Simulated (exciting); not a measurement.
# Core excitons at the Se K edge of BeSe, part 3 of 3

How far do the exchange and direct terms reshape the Se K edge of BeSe?

exciting sodium; X-ray absorption, core-level Bethe-Salpeter equation, exchange and statically screened direct term, Tamm-Dancoff, all-electron LAPW+lo LDA.

So far. Step 6 (Exchange alone): Maxima (height): 6.7 eV (0.74) and 13.0 eV (0.68). The spectrum is that of the independent-particle run within 1 %. Step 7 (Direct term alone): Maxima (height): 2.7 eV (1.00). The spectrum is that of the singlet run within 1 %.

The database entry behind the starting cell differs from later determinations by our own check (about 1.3 % short), so it need not match the best structure at ambient conditions.

### Step 9. A changed run

In this try the input is made faulty on purpose, to show what that does.

input.xml reads:

```
<input>
  <title>BeSe</title>
  <structure speciespath="." autormt="false" epslat="1.0e-5">
    <crystal>
      <basevect>0.0000000000 4.7904557250 4.7904557250</basevect>
      <basevect>4.7904557250 0.0000000000 4.7904557250</basevect>
      <basevect>4.7904557250 4.7904557250 0.0000000000</basevect>
    </crystal>
    <species speciesfile="Se.xml" rmt="2.240">
      <atom coord="0.7500000000 0.7500000000 0.7500000000"/>
    </species>
    <species speciesfile="Be.xml" rmt="1.784">
      <atom coord="0.0000000000 0.0000000000 0.0000000000"/>
    </species>
  </structure>
  <groundstate do="skip" xctype="LDA_PW" ngridk="5 5 5" rgkmax="7" gmaxvr="14" nempty="8" swidth="0.001" maxscl="100" epsengy="1e-5"/>
  <xs xstype="BSE" ngridk="3 3 3" ngridq="3 3 3" vkloff="0 0 0" rgkmax="7" nempty="18" gqmax="3" lmaxapwwf="5" lmaxemat="2" broad="0.04300" tevout="true">
    <energywindow intv="458.029 459.646" points="439"/>
    <screening screentype="full" nempty="34"/>
    <BSE xas="true" xasspecies="1" xasatom="1" xasedge="K" bsetype="singlet" nstlxas="1 14"/>
    <qpointset>
      <qpoint>0 0 0</qpoint>
    </qpointset>
    <plan>
      <doonly task="xsgeneigvec"/>
      <doonly task="writepmatxs"/>
      <doonly task="scrgeneigvec"/>
      <doonly task="scrwritepmat"/>
      <doonly task="screen"/>
      <doonly task="scrcoulint"/>
      <doonly task="exccoulint"/>
    </plan>
  </xs>
</input>
```

input.xml for the last start (plan only) reads:

```
  <plan>
    <doonly task="bse"/>
  </plan>
```

On the command line:

```bash
$ OMP_NUM_THREADS=1 mpirun -n 2 exciting
$ OMP_NUM_THREADS=2 exciting
```

Numbers of over 12 decimals in the logs are rounded to 6 here.

Log:

```text
| EXCITING SODIUM started for task xsgeneigvec ( 301)                          =
One-shot GS runs for BSE calculations
One-shot GS runs for k+qmt/2 grids
Info(xsgeneigvec): Generating eigenvectors for Q-point      1
Info(xsgeneigvec): Generation of eigenvectors finished
| EXCITING SODIUM started for task writepmatxs ( 320)                          =
Info(writepmatxs): Momentum matrix elements finished
| EXCITING SODIUM started for task scrgeneigvec ( 401)                         =
One-shot GS runs for BSE calculations
One-shot GS runs for k+qmt/2 grids
[...]
Info(setup_bse_block): Setting up RR part of hamiltonian
Info(setup_bse_block): Singlet spin state
Info(bse): Diagonalizing RR Hamiltonian (TDA)
Info(bse): Invoking Lapack routine ZHEEVR
       756 eigen solutions found in the interval:
         i1=       1 i2=     756
Info(bse): Writing excition energies and oscillator strengths to text file.
Info(makespectrum_dist): Making spectrum using formula for coupling with time reversed AR basis.
Info(makespectrum_dist): Using formalism for vanishing momentum transfer.
Info(writederived): Writing quantities derived from the macroscopic dielectric function.
Info(bselauncher): Spectrum finished for iqmt=  1
Info(bselauncher): All done for BSE type singlet
```

Elapsed: 2.7 min, on 2 MPI ranks of Intel Xeon Platinum 8375C at 2.90GHz (Ice Lake), shared host.

The input has a fault: a coarse mesh through the zone centre samples only symmetric points. In all it changes the k mesh from 5×5×5 to 3×3×3 and mesh offset from shifted to 0 0 0. The spectrum differs from the singlet run by 40 % r.m.s. The highest maximum lies at 5.1 eV (1.54), against 2.7 eV (1.00). The first bright state moves from -0.08 to 0.86 eV. The lowest bare transition of this run lies at 0.54 eV, against 0.00. A coarse mesh samples few band energies, and it inflates the long-range part of the attraction. Symmetric points repeat the same band energies.

| E (eV) | first run | this run |
| --- | --- | --- |
| -8.0 | 0.03 | 0.02 |
| -7.0 | 0.03 | 0.03 |
| -6.0 | 0.04 | 0.03 |
| -5.0 | 0.05 | 0.04 |
| -4.0 | 0.06 | 0.05 |
| -3.0 | 0.09 | 0.07 |
| -2.0 | 0.12 | 0.10 |
| -1.0 | 0.20 | 0.15 |
| 0.0 | 0.38 | 0.27 |
| 1.0 | 0.68 | 0.44 |
| 2.0 | 0.94 | 0.57 |
| 3.0 | 0.99 | 0.75 |
| 4.0 | 0.90 | 1.03 |
| 5.0 | 0.82 | 1.54 |
| 6.0 | 0.74 | 1.09 |
| 7.0 | 0.66 | 0.70 |
| 8.0 | 0.62 | 0.50 |
| 9.0 | 0.59 | 0.45 |
| 10.0 | 0.54 | 0.32 |
| 11.0 | 0.51 | 0.29 |
| 12.0 | 0.49 | 0.41 |
| 13.0 | 0.41 | 0.49 |
| 14.0 | 0.34 | 0.39 |
| 15.0 | 0.30 | 0.37 |
| 16.0 | 0.27 | 0.45 |
| 17.0 | 0.28 | 0.45 |
| 18.0 | 0.29 | 0.35 |

### Step 10. From independent particles to the full kernel

| level | curve passes 0.15 (eV) | highest maximum (eV) | its height |
| --- | --- | --- | --- |
| IP | 0.8 | 6.7 | 0.74 |
| RPA | 0.8 | 6.7 | 0.74 |
| direct only | -1.6 | 2.7 | 1.00 |
| singlet | -1.6 | 2.7 | 1.00 |

| E (eV) | IP | RPA | direct only | singlet |
| --- | --- | --- | --- | --- |
| -8.0 | 0.02 | 0.02 | 0.03 | 0.03 |
| -7.0 | 0.02 | 0.02 | 0.03 | 0.03 |
| -6.0 | 0.02 | 0.02 | 0.04 | 0.04 |
| -5.0 | 0.03 | 0.03 | 0.05 | 0.05 |
| -4.0 | 0.03 | 0.03 | 0.06 | 0.06 |
| -3.0 | 0.04 | 0.04 | 0.09 | 0.09 |
| -2.0 | 0.05 | 0.05 | 0.12 | 0.12 |
| -1.0 | 0.07 | 0.07 | 0.20 | 0.20 |
| 0.0 | 0.11 | 0.11 | 0.38 | 0.38 |
| 1.0 | 0.17 | 0.17 | 0.68 | 0.68 |
| 2.0 | 0.29 | 0.29 | 0.94 | 0.94 |
| 3.0 | 0.45 | 0.45 | 0.99 | 0.99 |
| 4.0 | 0.60 | 0.60 | 0.90 | 0.90 |
| 5.0 | 0.67 | 0.67 | 0.82 | 0.82 |
| 6.0 | 0.73 | 0.73 | 0.74 | 0.74 |
| 7.0 | 0.73 | 0.73 | 0.66 | 0.66 |
| 8.0 | 0.69 | 0.69 | 0.62 | 0.62 |
| 9.0 | 0.67 | 0.67 | 0.59 | 0.59 |
| 10.0 | 0.66 | 0.66 | 0.54 | 0.54 |
| 11.0 | 0.63 | 0.63 | 0.51 | 0.51 |
| 12.0 | 0.65 | 0.65 | 0.49 | 0.49 |
| 13.0 | 0.68 | 0.68 | 0.41 | 0.41 |
| 14.0 | 0.58 | 0.58 | 0.34 | 0.34 |
| 15.0 | 0.46 | 0.46 | 0.30 | 0.30 |
| 16.0 | 0.39 | 0.39 | 0.27 | 0.27 |
| 17.0 | 0.36 | 0.36 | 0.28 | 0.28 |
| 18.0 | 0.38 | 0.38 | 0.29 | 0.29 |

### Step 11. Summary of results

```
absorber and edge   : Se K, atom 1
surroundings        : 4 Be at 2.20 Å (tetrahedral, site symmetry -43m)
first bright state  : -0.08 eV from the Kohn–Sham onset, on this mesh
highest maximum     : 2.7 eV
cost of the BSE run : 18 min on 2 MPI ranks of Intel Xeon Platinum 8375C at 2.90GHz (Ice Lake), shared host; the last task ran on as many threads
```

In words: Is a core exciton bound? Undecided on this mesh: the first bright state (over 5 % of the brightest) lies at -0.08 eV from the Kohn–Sham onset; weaker or dark states reach down to -0.42 eV. Exchange alone changes the independent-particle spectrum by 0.0 % r.m.s. Leaving exchange out of the full kernel changes the spectrum by 0.0 % r.m.s. Binding energies aren't converged on 125 k points. Exchange and the short-range direct term aren't converged in the kernel cutoff. The zero comes from the shifted mesh, which comes near the band minimum without meeting it. The Kohn–Sham onset, 12475 eV, is no photon energy (tabulated edge of the element: 12658 eV): the scale needs a rigid shift. No quasiparticle correction widens the gap or stretches the bands. Vibrations and energy-dependent lifetimes are left out. The structure is a published determination, not relaxed.

[Banner, clock and machine lines of the logs are left out without a mark of their own.]

[Logs are printed without paths, hosts, clocks, repeated set-up lines and the standing remarks that a program may print on its own settings, such as how far it seeks lower states.]

[Hosts, paths, dates, database ids (printed as entryN), source tags and the programs' standing remarks are cut or masked in the printed files.]
